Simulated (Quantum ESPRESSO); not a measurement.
## VO2: parallel and opposed starts

Aim: find out which collinear order of VO2 costs least.

Program: Quantum ESPRESSO 7.5. Level of theory: LDA with U = 3.2 eV on V d (ortho-atomic projectors); plane waves with GBRV 1.5 LDA potentials, no spin-orbit coupling. Results are calculated unless marked as measured.

Most raw output is cut from this account.

## Step 1: The structure

It takes space group Pnnm (No. 58, orthorhombic). The conventional cell has a = 4.479 Å, b = 4.530 Å, c = 3.038 Å, α = 90.00°, β = 90.00°, γ = 90.00°. Nearest to V lie 6 O at 1.91 to 1.99 Å. O has 3 V at 1.91 to 1.99 Å nearest. Farther neighbours and most contacts between anions are not listed.

The cell comes from Materials Project 2023-11-01, a database of computed structures, and need not be the stable phase.

## Step 2: Start 1: ferro ++

The signs are those of the starting moments on the seeded atoms, the atoms that are given a moment.

Input file pw.in:

```
&CONTROL
  calculation = 'scf'
  prefix = 'pwscf'
  outdir = './tmp'
  pseudo_dir = './pseudo'
  disk_io = 'nowf'
/
&SYSTEM
  ibrav = 0
  nat = 6
  ntyp = 2
  ecutwfc = 40
  ecutrho = 280
  nbnd = 37
  occupations = 'smearing'
  smearing = 'fd'
  degauss = 0.00734986
  nspin = 2
  starting_magnetization(1) = 0.1538
  starting_magnetization(2) = 0
/
&ELECTRONS
  conv_thr = 1.2d-08
  electron_maxstep = 150
  mixing_beta = 0.3
/
ATOMIC_SPECIES
V      50.9415 v_lda_v1.4.uspp.F.UPF
O      15.9990 o_lda_v1.2.uspp.F.UPF
CELL_PARAMETERS bohr
   8.4636184396    0.0000000000    0.0000000000
   0.0000000000    8.5595371582    0.0000000000
   0.0000000000    0.0000000000    5.7400620008
ATOMIC_POSITIONS crystal
V       0.0000000000    0.0000000000    0.5000000000
V       0.5000000000    0.5000000000    0.0000000000
O       0.2902670000    0.3083260000    0.5000000000
O       0.7097330000    0.6916740000    0.5000000000
O       0.2097330000    0.8083260000    0.0000000000
O       0.7902670000    0.1916740000    0.0000000000
K_POINTS automatic
8 8 8 0 0 0
HUBBARD {ortho-atomic}
U V-3d 3.2000
```

Command:

```sh
> OMP_NUM_THREADS=1 mpirun -n 2 pw.x -nk 2 -in pw.in > pw.out
```

Wall time 5.5 min (2 MPI ranks of Arm Neoverse V1, shared host); peak memory 0.6 GiB; 11 min of CPU time.

Spin moment in the atom's sphere by atom:

| atom | spin moment in the atom's sphere (μB) |
| --- | --- |
| V1 | 0.991 |
| V2 | 0.991 |
| O3 | -0.147 |
| O4 | -0.147 |
| O5 | -0.147 |
| O6 | -0.147 |

Read from the output:

| Property | Result |
| --- | --- |
| smearing term TS | 0.1342 eV |
| magnetization | 2 μB |
| absolute magnetization | 3.254 μB |
| final state | ferromagnetic |

## Step 3: Run 2 (antiferro +−)

Changes to pw.in since step 2:

```diff
@@ -10,6 +10,6 @@
   nat = 6
-  ntyp = 2
+  ntyp = 3
   ecutwfc = 40
   ecutrho = 280
-  nbnd = 37
+  nbnd = 35
   occupations = 'smearing'
@@ -19,3 +19,4 @@
   starting_magnetization(1) = 0.1538
-  starting_magnetization(2) = 0
+  starting_magnetization(2) = -0.1538
+  starting_magnetization(3) = 0
 /
@@ -27,3 +28,4 @@
 ATOMIC_SPECIES
-V      50.9415 v_lda_v1.4.uspp.F.UPF
+V1     50.9415 v_lda_v1.4.uspp.F.UPF
+V2     50.9415 v_lda_v1.4.uspp.F.UPF
 O      15.9990 o_lda_v1.2.uspp.F.UPF
@@ -34,4 +36,4 @@
 ATOMIC_POSITIONS crystal
-V       0.0000000000    0.0000000000    0.5000000000
-V       0.5000000000    0.5000000000    0.0000000000
+V1      0.0000000000    0.0000000000    0.5000000000
+V2      0.5000000000    0.5000000000    0.0000000000
 O       0.2902670000    0.3083260000    0.5000000000
@@ -43,2 +45,3 @@
 HUBBARD {ortho-atomic}
-U V-3d 3.2000
+U V1-3d 3.2000
+U V2-3d 3.2000
```

Run time: 4.5 min. Hardware: 2 MPI ranks; peak memory 0.7 GiB; 9 min of CPU time.

Spin moment in the atom's sphere by atom:

| atom | spin moment in the atom's sphere (μB) |
| --- | --- |
| V1 | 0.821 |
| V2 | -0.821 |
| O3 | -0.017 |
| O4 | -0.017 |
| O5 | 0.017 |
| O6 | 0.017 |

Read from the output:

- smearing term TS: 0.001141 eV
- magnetization: 0 μB
- absolute magnetization: 2.238 μB
- final state: antiferromagnetic

## Step 4: Start 3: no spin polarisation

Input file pw.in:

```
&CONTROL
  calculation = 'scf'
  prefix = 'pwscf'
  outdir = './tmp'
  pseudo_dir = './pseudo'
  disk_io = 'nowf'
/
&SYSTEM
  ibrav = 0
  nat = 6
  ntyp = 2
  ecutwfc = 40
  ecutrho = 280
  nbnd = 35
  occupations = 'smearing'
  smearing = 'fd'
  degauss = 0.00734986
/
&ELECTRONS
  conv_thr = 1.2d-08
  electron_maxstep = 150
  mixing_beta = 0.3
/
ATOMIC_SPECIES
V      50.9415 v_lda_v1.4.uspp.F.UPF
O      15.9990 o_lda_v1.2.uspp.F.UPF
CELL_PARAMETERS bohr
   8.4636184396    0.0000000000    0.0000000000
   0.0000000000    8.5595371582    0.0000000000
   0.0000000000    0.0000000000    5.7400620008
ATOMIC_POSITIONS crystal
V       0.0000000000    0.0000000000    0.5000000000
V       0.5000000000    0.5000000000    0.0000000000
O       0.2902670000    0.3083260000    0.5000000000
O       0.7097330000    0.6916740000    0.5000000000
O       0.2097330000    0.8083260000    0.0000000000
O       0.7902670000    0.1916740000    0.0000000000
K_POINTS automatic
8 8 8 0 0 0
HUBBARD {ortho-atomic}
U V-3d 3.2000
```

The job ended after 4 min (2 MPI ranks; peak memory 0.4 GiB).

Numbers from this step:

```yaml
smearing_term_ts: 0.1884 eV
final_state: non-magnetic (no spin polarisation)
```

## Step 5: What a mistake does

As a test, an input with a fault in it is run.

Changes to pw.in since step 4:

```diff
@@ -13,3 +13,3 @@
   ecutrho = 280
-  nbnd = 35
+  nbnd = 37
   occupations = 'smearing'
@@ -17,2 +17,5 @@
   degauss = 0.00734986
+  nspin = 2
+  starting_magnetization(1) = 0.1538
+  starting_magnetization(2) = 0
 /
@@ -20,3 +23,3 @@
   conv_thr = 1.2d-08
-  electron_maxstep = 150
+  electron_maxstep = 100
   mixing_beta = 0.3
@@ -27,5 +30,5 @@
 CELL_PARAMETERS bohr
-   8.4636184396    0.0000000000    0.0000000000
-   0.0000000000    8.5595371582    0.0000000000
-   0.0000000000    0.0000000000    5.7400620008
+   4.4787540000    0.0000000000    0.0000000000
+   0.0000000000    4.5295120000    0.0000000000
+   0.0000000000    0.0000000000    3.0375100000
 ATOMIC_POSITIONS crystal
```

Run time: 24 s. Hardware: 2 MPI ranks; peak memory 0.16 GiB.

Convergence was reached, yet the input spoils the result.

The fault in the input: cell vectors in angstrom declared as bohr.

Side by side:

| quantity | this run | same start on sound input | difference |
| --- | --- | --- | --- |
| largest moment (μB) | 0 | 0.99057 | -0.991 |
| magnetization (μB) | 0 | 2 | -2 |
| absolute magnetization (μB) | 0 | 3.254 | -3.25 |

One result that differs is the largest moment, 0 μB against 0.991 μB.

## Step 6: Energies of the orders

An order is kept where moments of 0.15 μB or more survive with the typed signs; meshes match where a doubled cell samples the same k points as the first cell.

Orders:

| start | final state | typed order kept | energy over the lowest (meV a seeded atom) | largest site moment (μB) | net moment (μB a cell of the first run) | mesh matched | CPU time (s) |
| --- | --- | --- | --- | --- | --- | --- | --- |
| ferro ++ | ferromagnetic | yes | 240.7 | 0.9906 | 2 | yes | 659 |
| antiferro +- | antiferromagnetic | yes | 0 | 0.821 | 0 | yes | 541.7 |
| no spin polarisation | non-magnetic | - | 648.8 | 0 | 0 | yes | 483.8 |

## Step 7: Fillings of the first corrected shells

| start | type | spin | occupation numbers |
| --- | --- | --- | --- |
| ferro ++ | V | up | 0.338 0.351 0.367 0.574 0.637 |
| ferro ++ | V | down | 0.090 0.128 0.151 0.275 0.286 |
| ferro ++ | V | up | 0.338 0.351 0.367 0.574 0.637 |
| ferro ++ | V | down | 0.090 0.128 0.151 0.275 0.286 |
| antiferro +- | V1 | up | 0.199 0.236 0.319 0.365 0.985 |
| antiferro +- | V1 | down | 0.085 0.162 0.180 0.280 0.330 |
| antiferro +- | V2 | up | 0.085 0.162 0.180 0.280 0.330 |
| antiferro +- | V2 | down | 0.199 0.236 0.319 0.365 0.985 |

## Step 8: Summary of results

| Quantity | Value |
| --- | --- |
| moments, largest by run | 0.991, 0.821, 0 μB |
| spread of the energies of the runs with moments | 241 meV a seeded atom |

Under a U these runs seem to end in unlike orbital states: the fillings of their corrected shells differ, or their energies lie too far apart for exchange alone. The differences are then no exchange energies, and the ranking says little of the magnetic order. Seeding all runs from one set of occupation matrices is the usual remedy. Energies are free energies at an electronic temperature of 1160 K, which lowers moments and differences where the moments are itinerant.

[Logs and program files are shortened in this print: banners, set-up blocks, solver, clock and traceback lines can be left out without a mark of their own.]

[Logs are printed without paths, hosts, clocks, repeated set-up lines and the standing remarks that a program may print on its own settings, such as how far it seeks lower states.]

[Hosts, paths, dates, database ids (printed as entryN), source tags and the programs' standing remarks are cut or masked in the printed files.]

[Where a cell is said to come from a database of computed structures, the database is the Materials Project.]
